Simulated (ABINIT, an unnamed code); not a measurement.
ZnWO4 (P2/c), treated twice.

It takes space group P2/c (No. 13, monoclinic). Conventional cell: a = 4.699 Å, b = 5.729 Å, c = 4.937 Å, α = 90.00°, β = 90.61°, γ = 90.00°. Nearest to Zn lie 6 O at 2.03 to 2.23 Å. Nearest to W lie 6 O at 1.80 to 2.14 Å. Nearest to O lie 2 W at 1.92 to 2.14 Å and 1 Zn at 2.03 Å. O has 1 W at 1.80 Å and 2 Zn at 2.09 to 2.23 Å nearest. Farther neighbours and most contacts between anions are not listed.

```
Zn W O
1.0
     4.69860    0.00000    0.00000
     0.00000    5.72930    0.00000
    -0.05299    0.00000    4.93642
Zn W O
2 2 8
Direct
  0.50000 0.68400 0.25000
  0.50000 0.31600 0.75000
  0.00000 0.18258 0.25000
  0.00000 0.81742 0.75000
  0.21690 0.10510 0.93630
  0.78310 0.10510 0.56370
  0.78310 0.89490 0.06370
  0.21690 0.89490 0.43630
  0.25650 0.37770 0.39960
  0.74350 0.37770 0.10040
  0.74350 0.62230 0.60040
  0.25650 0.62230 0.89960
```

The cell and positions come from the Crystallography Open Database and are kept as given unless a step says otherwise. Spin-orbit coupling is left out unless a run names it.

The first (ABINIT, G0W0 on LDA, norm-conserving files, 4×2×2 mesh, 219 bands, screening to 141.5 eV, Godby-Needs plasmon pole) moved the gap on the mesh from 2.88 eV to 4.68 eV.

**Question.** What gap does the second give (unnamed code, G0W0 on LDA, norm-conserving files, 4×2×2 mesh, 219 bands, screening to 141.5 eV, Godby-Needs plasmon pole)?

4.75 eV, that is +0.06 eV from the first. The unnamed code solves the quasiparticle equation, where the first program linearises it; linearised, the unnamed code gives 4.754 eV. The starting gaps are 2.885 eV and 2.883 eV, so the corrections differ by +0.064 eV. No run here separates the causes.

In the G0W0 run levels were corrected at 2 k points alone, so a gap called «on the mesh» is the least over those, and an edge elsewhere would be missed.

The 4×2×2 mesh is coarse for this cell (its supercell is 10 Å along the shortest edge). The RPA ε∞ on it, from the LDA start, is 5.01, 5.09 and 5.72; such meshes misread the long-range screening, most where the gap is narrow.

Measured cost of this study's runs, whether or not they are used above (LDA, ZnWO4, 12 atoms), on shared hosts:

| program | run | k-mesh | cutoff | bands | empty bands | screening cutoff | frequencies | hardware | wall time |
| --- | --- | --- | --- | --- | --- | --- | --- | --- | --- |
| unnamed code | G0W0 | 4×2×2 | 979.6 eV | – | 161 | 141.5 eV | plasmon pole | 16 threads of Arm Neoverse N1 | 45 s |

Each time is that of one step. Some steps read the files of earlier runs, which need not all be listed here.

[Paths, hosts, dates, memory and timing lines, banners, echoed tables and standing remarks are left out of the program output.]

[Logs are printed without paths, hosts, clocks, repeated set-up lines and the standing remarks that a program may print on its own settings, such as how far it seeks lower states.]

[Runs of the session that timed out or met a known fault of the program may be left out.]

[Hosts, paths, dates, database ids (printed as entryN), source tags and the programs' standing remarks are cut or masked in the printed files.]

[G0W0 gaps are taken among the corrected bands and points alone; a level outside them can change the order at an edge.]

[Where the unnamed code stands beside ABINIT at settings called matched, ABINIT's density can come from a denser mesh and the files from another edition; pairs whose starting gaps differed by over 0.03 eV were left out, so agreement reads better than it is.]
